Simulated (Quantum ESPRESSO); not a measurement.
**Band extrema and thermoelectric coefficients of CuBiSeO**

Aim: where do the bands of CuBiSeO have their extrema, how heavy are electrons and holes, and what Seebeck coefficient follows?

Program: Quantum ESPRESSO 7.5. Level of theory: DFT LDA, scalar-relativistic, plane waves, PseudoDojo norm-conserving pseudopotentials. Results are calculated unless marked as measured.

In doubt: a PseudoDojo file used here is known to give poor structures and forces, which bears on pressures, cells, forces and phonons.

### Step 1. The structure

Symmetry: P4/nmm, No. 129, tetragonal system. The conventional cell has a = 3.950 Å, b = 3.950 Å, c = 9.068 Å, α = 90.00°, β = 90.00°, γ = 90.00°. Nearest to Cu lie 4 Se at 2.52 Å and 4 Cu at 2.79 Å. Nearest to Bi lie 4 O at 2.35 Å and 4 Se at 3.27 Å. Se has 4 Cu at 2.52 Å and 4 Bi at 3.27 Å nearest. O has 4 Bi at 2.35 Å nearest. Farther neighbours and most contacts between anions are not listed.

Structure file:

```cif
data_structure
_symmetry_space_group_name_H-M 'P 1'
_symmetry_Int_Tables_number 1
_cell_length_a 3.9497
_cell_length_b 3.9497
_cell_length_c 9.0675
_cell_angle_alpha 90.000
_cell_angle_beta 90.000
_cell_angle_gamma 90.000
_cell_volume 141.46
loop_
_atom_site_label
_atom_site_type_symbol
_atom_site_fract_x
_atom_site_fract_y
_atom_site_fract_z
_atom_site_occupancy
Cu1 Cu 0.00000 0.00000 0.50000 1
Cu2 Cu 0.50000 0.50000 0.50000 1
Bi3 Bi 0.00000 0.50000 0.86018 1
Bi4 Bi 0.50000 0.00000 0.13982 1
Se5 Se 0.50000 0.00000 0.67282 1
Se6 Se 0.00000 0.50000 0.32718 1
O7 O 0.50000 0.50000 0.00000 1
O8 O 0.00000 0.00000 0.00000 1
```

### Step 2. A first look on a coarse mesh

A coarse mesh with broad smearing shows cheaply whether there is a gap and how far the cell is from rest. The later settings follow from it.

Contents of probe.in:

```
 &control
    calculation='scf',
    prefix='x',
    outdir='./tmp',
    pseudo_dir='./pseudo',
    tprnfor=.true.,
    tstress=.true.,
    verbosity='high',
 /
 &system
    ibrav=0,
    nat=8,
    ntyp=4,
    ecutwfc=92.0,
    occupations='smearing',
    smearing='gaussian',
    degauss=0.01,
 /
 &electrons
    conv_thr=1.0d-07,
    mixing_beta=0.7,
    electron_maxstep=100,
 /
ATOMIC_SPECIES
 Cu     63.5460  Cu.upf
 Bi    208.9804  Bi.upf
 Se     78.9710  Se.upf
 O      15.9990  O.upf
CELL_PARAMETERS angstrom
     3.949713000    0.000000000    0.000000000
     0.000000000    3.949713000    0.000000000
     0.000000000    0.000000000    9.067505000
ATOMIC_POSITIONS crystal
 Cu     0.000000000   0.000000000   0.500000000
 Cu     0.500000000   0.500000000   0.500000000
 Bi     0.000000000   0.500000000   0.860179000
 Bi     0.500000000   0.000000000   0.139821000
 Se     0.500000000   0.000000000   0.672824000
 Se     0.000000000   0.500000000   0.327176000
 O      0.500000000   0.500000000   0.000000000
 O      0.000000000   0.000000000   0.000000000
K_POINTS automatic
 4 4 2 0 0 0
```

Launch:

```sh
$ OMP_NUM_THREADS=1 mpirun -n 4 pw.x -nk 4 -in probe.in > probe.out
```

Output:

```text
Program PWSCF v.7.5

     This program is part of the open-source Quantum ESPRESSO suite
     for quantum simulation of materials; please cite
         "P. Giannozzi et al., J. Phys.:Condens. Matter 21 395502 (2009);
         "P. Giannozzi et al., J. Phys.:Condens. Matter 29 465901 (2017);
         "P. Giannozzi et al., J. Chem. Phys. 152 154105 (2020);
     in publications or presentations arising from this work. More details at

     Message from routine setup:
     using ibrav=0 with symmetry is DISCOURAGED, use correct ibrav instead

     G-vector sticks info
     --------------------
     sticks:   dense  smooth     PW     G-vecs:    dense   smooth      PW
     Sum        1617    1617    465               113705   113705   17127

     Using Slab Decomposition

     bravais-lattice index     =            0
     lattice parameter (alat)  =       7.4639  a.u.
     unit-cell volume          =     954.5869 (a.u.)^3
     number of atoms/cell      =            8
     number of atomic types    =            4
     number of electrons       =       112.00
     number of Kohn-Sham states=           67
     kinetic-energy cutoff     =      92.0000  Ry
     charge density cutoff     =     368.0000  Ry
     scf convergence threshold =      1.0E-07
     mixing beta               =       0.7000
     number of iterations used =            8  plain     mixing
     Exchange-correlation= SLA  PW   NOGX NOGC
                           (   1   4   0   0   0   0   0)

     celldm(1)=   7.463876  celldm(2)=   0.000000  celldm(3)=   0.000000
     celldm(4)=   0.000000  celldm(5)=   0.000000  celldm(6)=   0.000000

     crystal axes: (cart. coord. in units of alat)
               a(1) = (   1.000000   0.000000   0.000000 )
               a(2) = (   0.000000   1.000000   0.000000 )
               a(3) = (   0.000000   0.000000   2.295738 )

     reciprocal axes: (cart. coord. in units 2 pi/alat)
               b(1) = (  1.000000  0.000000  0.000000 )
               b(2) = (  0.000000  1.000000  0.000000 )
               b(3) = (  0.000000  0.000000  0.435590 )

     PseudoPot. # 1 for Cu read from file:
     ./pseudo/Cu.upf
     Pseudo is Norm-conserving + core correction, Zval = 19.0
     Using radial grid of 1456 points,  6 beta functions with:
                l(1) =   0
                l(2) =   0
                l(3) =   1
                l(4) =   1
                l(5) =   2
                l(6) =   2

     PseudoPot. # 2 for Bi read from file:
     ./pseudo/Bi.upf
     Pseudo is Norm-conserving + core correction, Zval = 15.0
     Using radial grid of 1454 points,  6 beta functions with:
                l(1) =   0
                l(2) =   0
                l(3) =   1
                l(4) =   1
                l(5) =   2
                l(6) =   2

     PseudoPot. # 3 for Se read from file:
     ./pseudo/Se.upf
     Pseudo is Norm-conserving + core correction, Zval = 16.0
     Using radial grid of 1198 points,  6 beta functions with:
                l(1) =   0
                l(2) =   0
                l(3) =   1
                l(4) =   1
                l(5) =   2
                l(6) =   2

     PseudoPot. # 4 for O  read from file:
     ./pseudo/O.upf
     Pseudo is Norm-conserving + core correction, Zval =  6.0
     Using radial grid of  926 points,  5 beta functions with:
                l(1) =   0
                l(2) =   0
                l(3) =   1
                l(4) =   1
                l(5) =   2

     atomic species   valence    mass     pseudopotential
     Cu               19.00    63.54600     Cu( 1.00)
     Bi               15.00   208.98040     Bi( 1.00)
     Se               16.00    78.97100     Se( 1.00)
     O                 6.00    15.99900     O ( 1.00)

     16 Sym. Ops., with inversion, found ( 8 have fractional translation)

                                    s                        frac. trans.

      isym =  1     identity

 cryst.   s( 1) = (     1          0          0      )
                  (     0          1          0      )
                  (     0          0          1      )

 cart.    s( 1) = (  1.0000000  0.0000000  0.0000000 )
                  (  0.0000000  1.0000000  0.0000000 )
                  (  0.0000000  0.0000000  1.0000000 )

      isym =  2     180 deg rotation - cart. axis [0,0,1]

 cryst.   s( 2) = (    -1          0          0      )
                  (     0         -1          0      )
                  (     0          0          1      )

 cart.    s( 2) = ( -1.0000000  0.0000000  0.0000000 )
                  (  0.0000000 -1.0000000  0.0000000 )
                  (  0.0000000  0.0000000  1.0000000 )

      isym =  3     180 deg rotation - cart. axis [0,1,0]

 cryst.   s( 3) = (    -1          0          0      )    f =(  0.5000000 )
                  (     0          1          0      )       ( -0.5000000 )
                  (     0          0         -1      )       (  0.0000000 )

 cart.    s( 3) = ( -1.0000000  0.0000000  0.0000000 )    f =(  0.5000000 )
                  (  0.0000000  1.0000000  0.0000000 )       ( -0.5000000 )
                  (  0.0000000  0.0000000 -1.0000000 )       (  0.0000000 )

      isym =  4     180 deg rotation - cart. axis [1,0,0]

 cryst.   s( 4) = (     1          0          0      )    f =( -0.5000000 )
                  (     0         -1          0      )       (  0.5000000 )
                  (     0          0         -1      )       (  0.0000000 )

 cart.    s( 4) = (  1.0000000  0.0000000  0.0000000 )    f =( -0.5000000 )
                  (  0.0000000 -1.0000000  0.0000000 )       (  0.5000000 )
                  (  0.0000000  0.0000000 -1.0000000 )       (  0.0000000 )

      isym =  5     180 deg rotation - cart. axis [1,1,0]

 cryst.   s( 5) = (     0          1          0      )
                  (     1          0          0      )
                  (     0          0         -1      )

 cart.    s( 5) = (  0.0000000  1.0000000  0.0000000 )
                  (  1.0000000  0.0000000  0.0000000 )
                  (  0.0000000  0.0000000 -1.0000000 )

      isym =  6     180 deg rotation - cart. axis [1,-1,0]

 cryst.   s( 6) = (     0         -1          0      )
                  (    -1          0          0      )
                  (     0          0         -1      )

 cart.    s( 6) = (  0.0000000 -1.0000000  0.0000000 )
                  ( -1.0000000  0.0000000  0.0000000 )
                  (  0.0000000  0.0000000 -1.0000000 )

      isym =  7      90 deg rotation - cart. axis [0,0,-1]

 cryst.   s( 7) = (     0         -1          0      )    f =( -0.5000000 )
[...]
10.0424  10.4439  10.6266  10.6266  10.8024  11.1921  11.6215  11.6215
    12.2142  12.8464  15.0480  15.0480  15.4328  15.8553  15.8956  15.8956
    16.5636  17.0777  18.8839

     occupation numbers
     1.0000   1.0000   1.0000   1.0000   1.0000   1.0000   1.0000   1.0000
     1.0000   1.0000   1.0000   1.0000   1.0000   1.0000   1.0000   1.0000
     1.0000   1.0000   1.0000   1.0000   1.0000   1.0000   1.0000   1.0000
     1.0000   1.0000   1.0000   1.0000   1.0000   1.0000   1.0000   1.0000
     1.0000   1.0000   1.0000   1.0000   1.0000   1.0000   1.0000   1.0000
     1.0000   1.0000   1.0000   1.0000   1.0000   1.0000   1.0000   1.0000
     1.0000   1.0000   1.0000   1.0000   1.0000   1.0000   1.0000   1.0000
     0.1309   0.0000   0.0000   0.0000   0.0000   0.0000   0.0000   0.0000
     0.0000   0.0000   0.0000

          k = 0.0000 0.0000-0.2178 ( 14156 PWs)   bands (ev):

[...]
16.9937  17.3024  18.7624

     occupation numbers
[...]
0.0000   0.0000   0.0000

          k = 0.0000 0.2500 0.0000 ( 14221 PWs)   bands (ev):

[...]
17.3412  17.7978  18.1107

     occupation numbers
[...]
0.0000   0.0000   0.0000

          k = 0.0000 0.2500-0.2178 ( 14246 PWs)   bands (ev):

[...]
17.4716  18.1155  18.1710

     occupation numbers
[...]
0.0000   0.0000   0.0000

          k = 0.0000-0.5000 0.0000 ( 14242 PWs)   bands (ev):

[...]
17.4733  17.4733  19.1714

     occupation numbers
[...]
0.0000   0.0000   0.0000

          k = 0.0000-0.5000-0.2178 ( 14208 PWs)   bands (ev):

[...]
17.6336  17.6336  18.9511

     occupation numbers
[...]
0.0000   0.0000   0.0000

          k = 0.2500 0.2500 0.0000 ( 14230 PWs)   bands (ev):

[...]
17.4424  18.5870  19.3804

     occupation numbers
[...]
0.0000   0.0000   0.0000

          k = 0.2500 0.2500-0.2178 ( 14238 PWs)   bands (ev):

[...]
17.6321  19.3757  19.6005

     occupation numbers
[...]
0.0000   0.0000   0.0000

          k = 0.2500-0.5000 0.0000 ( 14216 PWs)   bands (ev):

[...]
occupation numbers
[...]
k = 0.2500-0.5000-0.2178 ( 14212 PWs)   bands (ev):

[...]
occupation numbers
[...]
k =-0.5000-0.5000 0.0000 ( 14208 PWs)   bands (ev):

[...]
occupation numbers
[...]
k =-0.5000-0.5000-0.2178 ( 14136 PWs)   bands (ev):

[...]
occupation numbers
     1.0000   1.0000   1.0000   1.0000   1.0000   1.0000   1.0000   1.0000
     1.0000   1.0000   1.0000   1.0000   1.0000   1.0000   1.0000   1.0000
     1.0000   1.0000   1.0000   1.0000   1.0000   1.0000   1.0000   1.0000
     1.0000   1.0000   1.0000   1.0000   1.0000   1.0000   1.0000   1.0000
     1.0000   1.0000   1.0000   1.0000   1.0000   1.0000   1.0000   1.0000
     1.0000   1.0000   1.0000   1.0000   1.0000   1.0000   1.0000   1.0000
     1.0000   1.0000   1.0000   1.0000   1.0000   1.0000   1.0000   1.0000
     0.0000   0.0000   0.0000   0.0000   0.0000   0.0000   0.0000   0.0000
[...]
the Fermi energy is    12.1062 ev

!    total energy              =   -1636.33697476 Ry
     estimated scf accuracy    <          2.8E-09 Ry
     smearing contrib. (-TS)   =      -0.00075585 Ry
     internal energy E=F+TS    =   -1636.33621891 Ry

     The total energy is F=E-TS. E is the sum of the following terms:
     one-electron contribution =   -1041.92452308 Ry
     hartree contribution      =     576.32493549 Ry
     xc contribution           =    -289.74612949 Ry
     ewald contribution        =    -880.99050183 Ry

     convergence has been achieved in  13 iterations

     Forces acting on atoms (cartesian axes, Ry/au):

     atom    1 type  1   force =     0.00000000    0.00000000    0.00000000
     atom    2 type  1   force =     0.00000000    0.00000000    0.00000000
     atom    3 type  2   force =     0.00000000    0.00000000    0.01281387
     atom    4 type  2   force =     0.00000000    0.00000000   -0.01281387
     atom    5 type  3   force =     0.00000000    0.00000000   -0.01363552
     atom    6 type  3   force =     0.00000000    0.00000000    0.01363552
     atom    7 type  4   force =     0.00000000    0.00000000    0.00000000
     atom    8 type  4   force =     0.00000000    0.00000000    0.00000000
     The non-local contrib.  to forces
     atom    1 type  1   force =     0.00000000    0.00000000    0.00000000
     atom    2 type  1   force =     0.00000000    0.00000000    0.00000000
     atom    3 type  2   force =     0.00000000    0.00000000    0.40630979
     atom    4 type  2   force =     0.00000000    0.00000000   -0.40630979
     atom    5 type  3   force =     0.00000000    0.00000000   -0.42352871
     atom    6 type  3   force =     0.00000000    0.00000000    0.42352871
     atom    7 type  4   force =     0.00000000    0.00000000    0.00000000
     atom    8 type  4   force =     0.00000000    0.00000000   -0.00000000
     The ionic contribution  to forces
[...]
The local contribution  to forces
[...]
The core correction contribution to forces
[...]
The Hubbard contrib.    to forces
[...]
The SCF correction term to forces
     atom    1 type  1   force =     0.00000000   -0.00000000   -0.00000000
     atom    2 type  1   force =     0.00000000   -0.00000000   -0.00000000
     atom    3 type  2   force =    -0.00000000    0.00000000   -0.00009920
     atom    4 type  2   force =    -0.00000000   -0.00000000    0.00009920
     atom    5 type  3   force =     0.00000000   -0.00000000   -0.00014886
     atom    6 type  3   force =     0.00000000    0.00000000    0.00014886
     atom    7 type  4   force =    -0.00000000    0.00000000   -0.00000000
     atom    8 type  4   force =    -0.00000000   -0.00000000    0.00000000

     Total force =     0.026462     Total SCF correction =     0.000253

     [... stress block cut: pw.x gives wrong stresses with this Cu file ...]

     kinetic stress (kbar)  88631.72      0.00      0.00
[...]
local   stress (kbar) -42711.63     -0.00     -0.00
[...]
nonloc. stress (kbar) -44900.42      0.00      0.00
[...]
hartree stress (kbar)  42067.98      0.00     -0.00
[...]
exc-cor stress (kbar)   8844.94      0.00      0.00
[...]
corecor stress (kbar) -19836.05     -0.00     -0.00
[...]
ewald   stress (kbar) -32166.35     -0.00      0.00
[...]
hubbard stress (kbar)      0.00      0.00      0.00
[...]
DFT-D   stress (kbar)      0.00      0.00      0.00
[...]
XDM     stress (kbar)      0.00      0.00      0.00
[...]
dft-nl  stress (kbar)      0.00      0.00      0.00
                                0.00      0.00      0.00
                                0.00      0.00      0.00

     TS-vdW  stress (kbar)      0.00      0.00      0.00
                                0.00      0.00      0.00
                                0.00      0.00      0.00

     MDB     stress (kbar)      0.00      0.00      0.00
                                0.00      0.00      0.00
                                0.00      0.00      0.00

     3D-RISM stress (kbar)      0.00      0.00      0.00
                                0.00      0.00      0.00
                                0.00      0.00      0.00

     Writing all to output data dir ./tmp/x.save/ :
     XML data file, charge density, pseudopotentials, collected wavefunctions

   JOB DONE.
```

Elapsed: 73 s, on 4 MPI ranks of Arm Neoverse V1, shared host; peak memory 0.26 GiB; 4.9 min of CPU time.

This run has no spin polarisation, although Cu can carry a moment.

A gap read on the k-mesh alone can miss the band edges.

This step gave:

* free energy: -22263.4987 eV
* energy per atom: -2782.9367 eV
* volume per atom: 17.68 Å³
* gap on the ground-state mesh: 0.1119 eV

Force by atom:

```
atom  x (eV/Å)  y (eV/Å)  z (eV/Å)   size
 Cu1     0.000     0.000     0.000  0.000
 Cu2     0.000     0.000     0.000  0.000
 Bi3     0.000     0.000     0.329  0.329
 Bi4     0.000     0.000    -0.329  0.329
 Se5     0.000     0.000    -0.351  0.351
 Se6     0.000     0.000     0.351  0.351
  O7     0.000     0.000     0.000  0.000
  O8     0.000     0.000     0.000  0.000
```

(Continued in part 2 of 6.)

[Launcher and loader lines and one remark on files are left out of these logs.]

[Logs are printed without paths, hosts, clocks, repeated set-up lines and the standing remarks that a program may print on its own settings, such as how far it seeks lower states.]

[Hosts, paths, dates, database ids (printed as entryN), source tags and the programs' standing remarks are cut or masked in the printed files.]
